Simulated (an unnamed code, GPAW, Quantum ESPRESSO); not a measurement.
## Angle-resolved view of bilayer AB-type graphene

Aim: the bands that angle-resolved photoemission would see on bilayer AB-type graphene, and the vacuum level.

What experiments report for this system:
- Work function, as-grown bilayer on CuNi(111): 4.4 eV (UPS, He I; as-grown CVD bilayer on single-crystal CuNi(111); Bilayer on CuNi(111) metal; substrate doping or interface dipole may shift the work function from the free-standing value). “Chemically Induced Transformation of CVD-Grown Bilayer Graphene into Single Layer Diamond”, 2019, arxiv:1901.02131.
- Band energy, gamma1 interlayer hopping, equal to the splitting of the two conduction bands at K; from SWM fit: 0.3 eV (resonant Raman, G' band dispersion with double-resonance fit; exfoliated bilayer flake on 300 nm SiO2/Si; Tight-binding (SWM) parameter fitted to double-resonance Raman dispersion, not a directly observed band splitting; some SWM parameters not determined.). “Probing the Electronic Structure of Bilayer Graphene by Raman Scattering”, 2007, arxiv:0708.1345.
- Core-level shift, C 1s shift of bilayer relative to monolayer: -160 meV (synchrotron scanning photoelectron microscopy; exfoliated bilayer against CVD monolayer, both suspended; Difference of binding energies from different spots; lay 1L value has 0.05 eV uncertainty). “Intrinsic core level photoemission of suspended graphene”, 2018, arxiv:1807.11870.

Program: unnamed code, Quantum ESPRESSO 7.5 and GPAW 26.7.0. Level of theory: DFT, LDA, plane-wave PAW, default files, scalar-relativistic, in the first sound run; inputs show where later runs differ. Results are calculated unless marked as measured.

The database entry behind the starting cell is an old determination (1942), so it need not match the best structure at ambient conditions.

### Step 1. Set-up

It takes space group R-3m (No. 166, trigonal). The conventional cell has a = 2.456 Å, b = 2.456 Å, c = 10.041 Å, α = 90.00°, β = 90.00°, γ = 120.00°. Nearest to C lie 3 C at 1.42 Å.

### Step 2. The crystal that the slab is cut from

The crystal itself, as given and without relaxation, is the reference for what the surface changes.

Contents of input.yaml:

```yaml
crystal:
  lattice:
    - [1.2280287114, 0.7090027071, 3.3470114498]
    - [-1.2280287114, 0.7090027071, 3.3470114498]
    - [0.0, -1.4180054142, 3.3470114498]
  atoms:
    - { symbol: C, position: [0.164, 0.164, 0.164] }
    - { symbol: C, position: [0.836, 0.836, 0.836] }
kpoints:
  mp_grid: { grid: [18, 18, 18] }
scf:
  occupations: { method: fermi_dirac, width: 0.05 }
  n_extra_bands: 12
hamiltonian:
  xc: lda
  pseudopotentials: { kind: paw }
output:
  forces: true
  stress: true
  efg: { contact_densities: true }
  dos:
    projected: true
    de: 0.05
    e_range: [-30, 12]
    nscf_kmesh: { grid: [26, 26, 26] }
```

The run is started by

```
$ dft run input.yaml --threads 8 --pin off --max-ram 14336MiB --backend cpu --events-out ev --progress --plain --runs-dir out
```

Numbers of over 12 decimals in the logs are rounded to 6 here.

The log of the run:

```text
basis.fft_grid_basis auto: the FFT boxes are laid along the combinations [[1, 0, -1], [0, 1, -1], [0, 0, 1]] of the cell's own vectors, 2.456, 2.456 and 3.635 Å long. The dense box has 18×18×25 points. Along the cell's own vectors, as sized, it would have 25×25×25, 1.93 times as many. Of the 12 symmetry operations that the crystal satisfies within crystal.symmetry.tolerance (time reversal apart; of a slab, those that [...]
scf.n_extra_bands = 12 over 4 filled bands (N_el = 8.0): the run solves 16 bands
Engine: dft, aarch64-unknown-linux-gnu
Pseudopotentials: kind: paw
Pseudopotential: C, paw, valence charge 4, recommended cutoff 420 eV (normal), C.paw
Functional definition: SPW92
  exchange = slater_x
  correlation = pw_c
Crystal: 2 atoms, lattice volume = 17.485 Å³
Basis set: ecut = 420 eV, 329 PW (Γ), FFT grids on a1−a3, a2−a3, a3
Bands: 16, of which v1, the nominal top of the filled ones, is band 4 counted from 1 (3 counted from 0)
Symmetry: 12 space group operations
Space group: R-3m (ITA 166), of the structure as read, at distance tolerance 2.6e-5 Å
k-points: 580 of 5832
Non-local potential: C, projectors of the file, l = 0: 2, l = 1: 2, l = 2: 1
PAW form: soft (Blöchl's): semilocal exchange-correlation on the pseudo side does not see the compensation charge
PAW frozen core: C, regenerated for the run's functional, and the local potential with it (the file was generated under x = pbe(κ = 0.804, μ = 0.219515), c = pbe(β = 0.066725))
PAW one-centre angular grid: C, 110 points (default); XC on 64 Gauss nodes
Initial density: superposition of atomic densities (neutral atoms: chi_scale 0, normalization atom), corrected by the library's trained network
Initial wavefunctions: pseudopotential atomic-orbital guess
Functional: x = slater, c = lda
SCF iter   1: F=—  HF=-485.940854 eV  |F-HF|=—  |Δ(HF+E_count)|=         —  Δρ=5.84e-3  dr2=2.03e-3  ethr=1.77e-3  ⟨swp⟩=4.8  Hψ=45048  notcnv=0  defer=1917
preconditioner: auto → none  [insulator: Δε(μ)=0.772 eV  Ē_g=29.125 eV  σ=0.050 eV  W_gap=1.00  n_scr=2 (ndim 8)  ℏωp=25.1 eV  f_vac=0.003  D(μ)=0.00/eV (n_scr^D=0)  ε∞_Penn≈1.7]
SCF iter   2: F=—  HF=-485.940700 eV  |F-HF|=—  |Δ(HF+E_count)|=   1.54e-4  Δρ=2.82e-3  dr2=4.87e-4  ethr=2.54e-5  ⟨swp⟩=1.1  Hψ=13972  notcnv=0  defer=2293
SCF iter   3: F=—  HF=-485.940624 eV  |F-HF|=—  |Δ(HF+E_count)|=   7.60e-5  Δρ=2.11e-4  dr2=1.08e-5  ethr=6.09e-6  ⟨swp⟩=1.0  Hψ=6104  notcnv=0  defer=2293
SCF iter   4: F=—  HF=-485.940621 eV  |F-HF|=—  |Δ(HF+E_count)|=   3.44e-6  Δρ=1.04e-4  dr2=2.89e-6  ethr=1.35e-7  ⟨swp⟩=1.1  Hψ=6349  notcnv=0  defer=2293
iter 5 did not close the SCF: its close was put off for the readings that it lacked (scf_convergence_deferred on its scf_iter line)
SCF iter   5: F=-485.940620 eV  HF=-485.940620 eV  |F-HF|=5.06e-8  |Δ(HF+E_count)|=   1.30e-6  Δρ=2.16e-5  dr2=7.26e-8  ethr=3.61e-8  ⟨swp⟩=2.6  Hψ=8425  notcnv=0  defer=2293
SCF iter   6: F=-485.940620 eV  HF=-485.940620 eV  |F-HF|=2.69e-9  |Δ(HF+E_count)|=   3.18e-8  Δρ=5.03e-6  dr2=3.83e-9  ethr=9.08e-10  ⟨swp⟩=6.9  Hψ=40989  notcnv=0
SCF 1 converged in 6 iterations: F = -485.940620 eV  dr2 = 3.83e-9
  greatest PAW one-centre occupation: 0.667 electrons in one spin orbital (limit 2), on the C atom at site 1 (counted from 0), in its partial waves of l = 0
NSCF: frozen V_eff on 1652 k-points
SCF converged after 6 iterations
Free energy (F): -485.940620 eV
Harris-Foulkes:  -485.940620 eV  (|F-HF|=2.69e-9)
Internal energy: -485.940614 eV  (E = F + TS)
E sigma→0 (E₀):  -485.940617 eV
Entropy (-TS):   -0.000005 eV (-0.003 meV/atom)
Fermi energy:    6.806680 eV
--- Per-component energies (eV) ---
  E_band       = -18.136587
  E_kinetic    = 182.152279
  E_local      = -306.743987  (includes V_loc(G=0)·N_el)
  E_nonlocal   = 56.915536
  E_hartree    = 91.586696
  E_xc         = -95.114185
  E_vxc        = -118.254680  (∫ρ·V_xc dr)
  E_paw        = -183.817495  (= ΣΔE_a)
  E_vpaw       = -15.378195  (= ΣTr[D̂ρ^β])
  E_aug_tail   = 0.000019  (compensation charges beyond the density's cutoff)
  E_ewald      = -231.045142
  E_core_change = 0.125665  (= ΣΔE_core)
  E_smearing   = -0.000005  (= −TS)
  E_closure    = 0.000000  (closes the sum)
  Σ components = -485.940620   (vs F -485.940620, Δ=0.00e0)
--- Forces (eV/Å), atoms counted from 1 ---
  atom   1  C      0.00000000     0.00000000     0.90676165
  atom   2  C     -0.00000000    -0.00000000    -0.90676165
  max |Σ_I F_I| component: 2.22e-16 eV/Å
--- Stress (GPa, compression-positive) ---
       -5.781931      -0.000000      -0.000000
       -0.000000      -5.781931       0.000000
       -0.000000       0.000000      -0.776301
  P = ⅓ Tr σ = -4.1134 GPa (-41.134 kbar)
--- PAW observables at the nuclei: V_zz in 10²¹ V/m², potentials from the cell's mean, atoms counted from 1 ---
  atom   1  C  V_zz =    +2.565155   η = 0.0000   by run symmetry: allowed
            electrostatic potential = -412.946470 V   contact ρ = 850.565557 e/Å³
  atom   2  C  V_zz =    +2.565155   η = 0.0000   by run symmetry: allowed
            electrostatic potential = -412.946470 V   contact ρ = 850.565557 e/Å³
--- Band table (eV; the first three rows and the last of 580) ---
  k-point 0: bands = [-12.7169, 0.2169, 3.8469, 3.8469, 10.6162, 15.2132, 15.2132, 18.2053, ... 8 higher]
  k-point 1: bands = [-12.6422, 0.2923, 3.5559, 3.6898, 10.7209, 15.2578, 15.5278, 17.9514, ... 8 higher]
  k-point 2: bands = [-12.4183, 0.5177, 2.7515, 3.2716, 11.0329, 15.3202, 16.4140, 17.2371, ... 8 higher]
  k-point 579: bands = [-12.3909, -1.8683, 3.8269, 3.8269, 15.1738, 15.1738, 16.9653, 18.2581, ... 8 higher]
```

The job ended after 3.4 s (8 threads of Arm Neoverse V2, shared host; peak memory 0.46 GiB; 20 s of CPU time).

In the SCF lines HF is the Harris–Foulkes energy and dr2 the Hartree energy of the density residual, in eV; the loop may stop once dr2 is under the threshold and the program's other checks hold. Hψ counts applications of the Hamiltonian.

This step gave:

```yaml
free_energy: -485.9406 eV
fermi_energy: 6.807 eV
symmetry_operations: 12
pressure: -4.113 GPa
gap_on_the_k_mesh: 0.7715 eV
zero_of_energy: valence-band maximum
share_of_occupied_states_in_no_projected_shell: 0.0046 of the occupied states in the window
```

Recipe: projected DOS times atomic cross section and asymmetry factor (linear light, 30° from the polarisation), occupied states only, Fermi edge at 300 K, a Lorentzian width of 0.05 eV growing by 0.03 eV per eV of binding energy, and a resolution of 0.2 eV. Curves are cut 10 eV under the photon energy, above any shell that the free atom's threshold puts out of reach, or at the lower edge of the window: 11.2 eV at 21.2 eV, 20.6 eV at 150 eV, 20.6 eV at 1486.7 eV and 20.6 eV at 9251.7 eV. Matrix elements of the solid and inelastic losses aren't modelled, nor non-dipole terms, which matter above 3 keV.

Share of each shell in the spectrum's area (%), by photon energy:

```
shell  21.2 eV  150 eV  1486.7 eV  9251.7 eV
 C 2s      2.1    56.4       94.5       99.2
 C 2p     97.9    43.6        5.5        0.8
```

### Step 3. Relaxation

System of this step: C. The cell holds 4 atoms: 4 C. Its edges and angles: a = 2.456 Å, b = 2.456 Å, c = 18.401 Å, α = 90.0°, β = 90.0°, γ = 120.0°. It derives from C. How the cell was made: sheets cut from a layered crystal; 2 sheets. Regions: L1, 2 atoms (2 C); L2, 2 atoms (2 C). Vacuum lies along c.

The cut or typed positions aren't at rest, and spectra shift with geometry, so the relaxation comes first. A dispersion term is on, which sets the spacing of the sheets. Its parameters are those fitted for PBE, a rough choice beside LDA, which binds strongly by itself.

Contents of input.yaml:

```yaml
crystal:
  lattice:
    - [2.456057423, 0.0, 0.0]
    - [-1.228028711, 2.127008121, 0.0]
    - [0.0, 0.0, 18.400563633]
  atoms:
    - { symbol: C, position: [0.333333333, 0.666666667, 0.59240379] }
    - { symbol: C, position: [0.666666667, 0.333333333, 0.589493434] }
    - { symbol: C, position: [0.666666667, 0.333333333, 0.410506566] }
    - { symbol: C, position: [0.0, 0.0, 0.40759621] }
kpoints:
  mp_grid: { grid: [18, 18, 1] }
scf:
  occupations: { method: fermi_dirac, width: 0.05 }
  n_extra_bands: 8
hamiltonian:
  xc: lda
  pseudopotentials: { kind: paw }
  dispersion: d3bj
output:
  forces: true
  write_potential: true
  volumetric_format: []
relax:
  f_tol: 0.03
  max_steps: 45
  cell: { fix: [c, alpha, beta] }
```

The log of the run:

```text
Warning: the engine holds no damping parameters fitted to this dispersion correction and functional, so the run takes those fitted to pbe (hamiltonian.dispersion, under Limitations)
[...]
Crystal: 4 atoms, lattice volume = 96.126 Å³
Basis set: ecut = 420 eV, 1807 PW (Γ)
Bands: 16, of which v1, the nominal top of the filled ones, is band 8 counted from 1 (7 counted from 0)
Symmetry: 12 space group operations
[...]
k-points: 37 of 324
[...]
SCF iter   1: F=—  HF=-972.309714 eV  |F-HF|=—  |Δ(HF+E_count)|=         —  Δρ=3.87e-3  dr2=8.20e-3  ethr=1.77e-3  ⟨swp⟩=5.9  Hψ=3564  notcnv=0  defer=4
[...]
SCF iter   7: F=-972.310339 eV  HF=-972.310339 eV  |F-HF|=5.41e-11  |Δ(HF+E_count)|=   8.78e-9  Δρ=7.53e-7  dr2=3.27e-10  ethr=3.42e-10  ⟨swp⟩=6.7  Hψ=3081  notcnv=0
SCF 1 converged in 7 iterations: F = -972.310339 eV  dr2 = 3.27e-10
[...]
relax step   1: F+E_penalty+E_count = -972.31033898 eV  Δ(F+E_penalty+E_count) = +0.000e0 eV  max|allowed force component| = 9.871e-1 eV/Å  Δτ_max = 0.0000 Å  P = -1.738 GPa  Ω = 96.126 Å³  fix = [c, alpha, beta]  reactions: c -0.830 GPa  (7 SCF iters, dr2 threshold 1.00e-7 eV, accepted)
Crystal: 4 atoms, lattice volume = 95.782 Å³
[...]
SCF iter   1: F=—  HF=-972.724412 eV  |F-HF|=—  |Δ(HF+E_count)|=         —  Δρ=3.81e-2  dr2=1.09e0  ethr=3.10e-3  ⟨swp⟩=8.2  Hψ=3919  notcnv=0  defer=1
[...]
SCF iter   7: F=-972.374870 eV  HF=-972.374870 eV  |F-HF|=1.02e-7  |Δ(HF+E_count)|=   5.50e-7  Δρ=7.34e-6  dr2=1.20e-7  ethr=2.50e-9  ⟨swp⟩=8.1  Hψ=3442  notcnv=0
SCF 2 converged in 7 iterations: F = -972.374870 eV  dr2 = 1.20e-7
[...]
relax step   2: F+E_penalty+E_count = -972.37486979 eV  Δ(F+E_penalty+E_count) = -6.453e-2 eV  max|allowed force component| = 2.555e-1 eV/Å  Δτ_max = 0.1934 Å  P = -0.815 GPa  Ω = 95.782 Å³  energy of the carried Pulay correction = +5.500e-4 eV  fix = [c, alpha, beta]  reactions: c +0.274 GPa  (7 SCF iters, dr2 threshold 4.00e-7 eV, accepted)
Crystal: 4 atoms, lattice volume = 95.710 Å³
iter 1 solved again at ethr=1.28e-3 eV; its pass at ethr=3.10e-3 eV (dr2=2.06e-1 eV) is discarded
[...]
SCF iter   6: F=-972.379127 eV  HF=-972.379127 eV  |F-HF|=2.79e-7  |Δ(HF+E_count)|=   4.61e-6  Δρ=1.88e-5  dr2=3.93e-7  ethr=2.50e-9  ⟨swp⟩=8.7  Hψ=3553  notcnv=0
SCF 3 converged in 6 iterations: F = -972.379127 eV  dr2 = 3.93e-7
relax step   3: F+E_penalty+E_count = -972.37912657 eV  Δ(F+E_penalty+E_count) = -4.257e-3 eV  max|allowed force component| = 6.261e-2 eV/Å  Δτ_max = 0.0734 Å  P = -0.847 GPa  Ω = 95.710 Å³  energy of the carried Pulay correction = +6.653e-4 eV  fix = [c, alpha, beta]  reactions: c -0.243 GPa  (6 SCF iters, dr2 threshold 4.00e-7 eV, accepted)
[...]
relax step   4: F+E_penalty+E_count = -972.38198510 eV  Δ(F+E_penalty+E_count) = -2.859e-3 eV  max|allowed force component| = 4.581e-2 eV/Å  Δτ_max = 0.0085 Å  P = +0.334 GPa  Ω = 95.046 Å³  energy of the carried Pulay correction = +1.736e-3 eV  fix = [c, alpha, beta]  reactions: c -0.189 GPa  (5 SCF iters, dr2 threshold 4.00e-7 eV, accepted)
[...]
relax step   5: F+E_penalty+E_count = -972.38278964 eV  Δ(F+E_penalty+E_count) = -8.045e-4 eV  max|allowed force component| = 8.580e-3 eV/Å  Δτ_max = 0.0187 Å  P = -0.014 GPa  Ω = 95.262 Å³  energy of the carried Pulay correction = +1.386e-3 eV  fix = [c, alpha, beta]  reactions: c -0.071 GPa  (5 SCF iters, dr2 threshold 4.00e-7 eV, accepted)
[...]
SCF iter   6: F=-972.381520 eV  HF=-972.381520 eV  |F-HF|=1.36e-12  |Δ(HF+E_count)|=  1.46e-11  Δρ=3.10e-8  dr2=2.59e-13  ethr=1.00e-12  ⟨swp⟩=7.8  Hψ=2598  notcnv=0
SCF 6 converged in 6 iterations: F = -972.381520 eV  dr2 = 2.59e-13
relax step   6: F+E_penalty+E_count = -972.38151963 eV  Δ(F+E_penalty+E_count) = +1.270e-3 eV  max|allowed force component| = 8.679e-3 eV/Å  Δτ_max = 0.0000 Å  P = -0.039 GPa  Ω = 95.262 Å³  fix = [c, alpha, beta]  reactions: c -0.066 GPa  stress off target by 2.59e-2 GPa on what of the cell is left free  SCF on the basis re-selected at this cell (its energy is not comparable with the rows above)  (6 SCF iters)
basis re-selected at this cell: Δ(F+E_penalty+E_count) = +1.270e-3 eV, ΔP = -0.025 GPa vs the last step (what re-selecting the basis moved, of the pressure what is left beyond the Pulay correction that the steps carried, after the strain that the cell walked since its last selection, with what the two solves' SCF thresholds leave and, on support functions, any second-order correction that the steps lacked; it is no m [...]
WARN: The output density's exchange-correlation potential varies sharply where the density is thin. Do not read a vacuum level from v_tot or v_xc, or from such a field of the output density. On a cell that repeats whose density bears no net charge and no dipole along the vacuum's axis use v_es (v_loc + v_h of the components); under efield.dipole_correction with no amplitude use v_es + v_field, which holds any externa [...]
SCF converged after 6 iterations
Free energy (F): -972.381520 eV
[...]
Internal energy: -972.380663 eV  (E = F + TS)
E sigma→0 (E₀):  -972.381091 eV
Entropy (-TS):   -0.000857 eV (-0.214 meV/atom)
Fermi energy:    -0.381141 eV
[...]
--- Forces (eV/Å), atoms counted from 1 ---
  atom   1  C     -0.00000000    -0.00000000     0.00094688
  atom   2  C      0.00000000     0.00000000    -0.00867920
  atom   3  C      0.00000000    -0.00000000     0.00867920
  atom   4  C     -0.00000000     0.00000000    -0.00094688
  max |Σ_I F_I| component: 7.40e-17 eV/Å
--- Stress (GPa, compression-positive) ---
       -0.025853      -0.000000      -0.000000
       -0.000000      -0.025853      -0.000000
       -0.000000      -0.000000      -0.066276
  P = ⅓ Tr σ = -0.0393 GPa (-0.393 kbar)
--- Band table (eV; the first three rows and the last of 37) ---
  k-point 0: bands = [... 4 lower, -3.3667, -3.3667, -3.3473, -3.3473, 3.1862, 3.6875, 4.4953, 5.9138, ... 4 higher]
  k-point 1: bands = [... 4 lower, -3.6634, -3.6366, -3.5299, -3.5053, 3.2851, 3.7878, 4.5972, 6.0143, ... 4 higher]
  k-point 2: bands = [... 4 lower, -4.4806, -4.4377, -3.9612, -3.9279, 3.5818, 4.0881, 4.9028, 6.3157, ... 4 higher]
  k-point 36: bands = [... 4 lower, -11.1194, -11.1194, -0.8840, -0.3811, -0.3811, 0.1657, 10.0411, 10.0411, ... 4 higher]
--- Relaxed structure (5 steps of the walk, 5 accepted, 1 SCFs on fresh bases) ---
  F+E_penalty+E_count = -972.38151963 eV   max|allowed force component| = 8.679e-3 eV/Å   (the final SCF, on the basis selected at the relaxed cell)
  cell:  # Å, volume = 95.2625 Å³
    - [2.445007, -2.873762245862088e-10, 0]
    - [-1.222503, 2.117438, 0]
    - [0, 0, 18.400563633]
  atoms:
    - { symbol: C, position: [0.333333, 0.666667, 0.584531] }
    - { symbol: C, position: [0.666667, 0.333333, 0.584485] }
    - { symbol: C, position: [0.666667, 0.333333, 0.415515] }
    - { symbol: C, position: [3.4694469390288955e-18, 3.238150488059214e-17, 0.415469] }
```

The job ended after 2.3 s (8 threads; peak memory 0.42 GiB; 15 s of CPU time).

Step by step:

```
step  energy less that of the first step (eV)  largest force component (eV/Å)  pressure (GPa)  volume (Å³)
   1                                   0.0000                          0.9871           -1.74        96.13
   2                                  -0.0645                          0.2555           -0.81        95.78
   3                                  -0.0688                          0.0626           -0.85        95.71
   4                                  -0.0716                          0.0458            0.33        95.05
   5                                  -0.0725                          0.0086           -0.01        95.26
  6*                                  -0.0712                          0.0087           -0.04        95.26
```

Relaxation steps marked * repeat the geometry before them on a plane-wave basis chosen anew for their cell, so energy and pressure can jump there.

Forces are held to the 12 operations that the run works with; a distortion that breaks them can't arise in this run.

```
cell as run  before  after  change
      a (Å)   2.456  2.445  -0.4 %
      b (Å)   2.456  2.445  -0.4 %
```

The atoms that moved most (Å, along periodic axes as changes of fractional coordinates times the final cell, across vacuum about the mean position):

```
atom     dx     dy      dz  length
  C1  0.000  0.000  -0.145   0.145
  C4  0.000  0.000   0.145   0.145
  C3  0.000  0.000   0.092   0.092
  C2  0.000  0.000  -0.092   0.092
```

Numbers from this step:

```yaml
free_energy: -972.3815 eV
energy_at_zero_smearing: -972.3811 eV
smearing_term_ts: 8.57e-4 eV
fermi_energy: -0.3811 eV
pressure: -0.03933 GPa
work_function_upper_face: 4.554 eV
work_function_lower_face: 4.554 eV
```

The relaxation ends with a largest force component of 0.0087 eV/Å.

(Part 1 of 9 ends here.)

[Logs are printed without paths, hosts, clocks, repeated set-up lines and the standing remarks that a program may print on its own settings, such as how far it seeks lower states.]

[Hosts, paths, dates, database ids (printed as entryN), source tags and the programs' standing remarks are cut or masked in the printed files.]

[Maps of the electrostatic potential energy from the unnamed code leave out the sawtooth potential of an applied field or a dipole correction, so their vacuum need not be flat; work functions include it.]
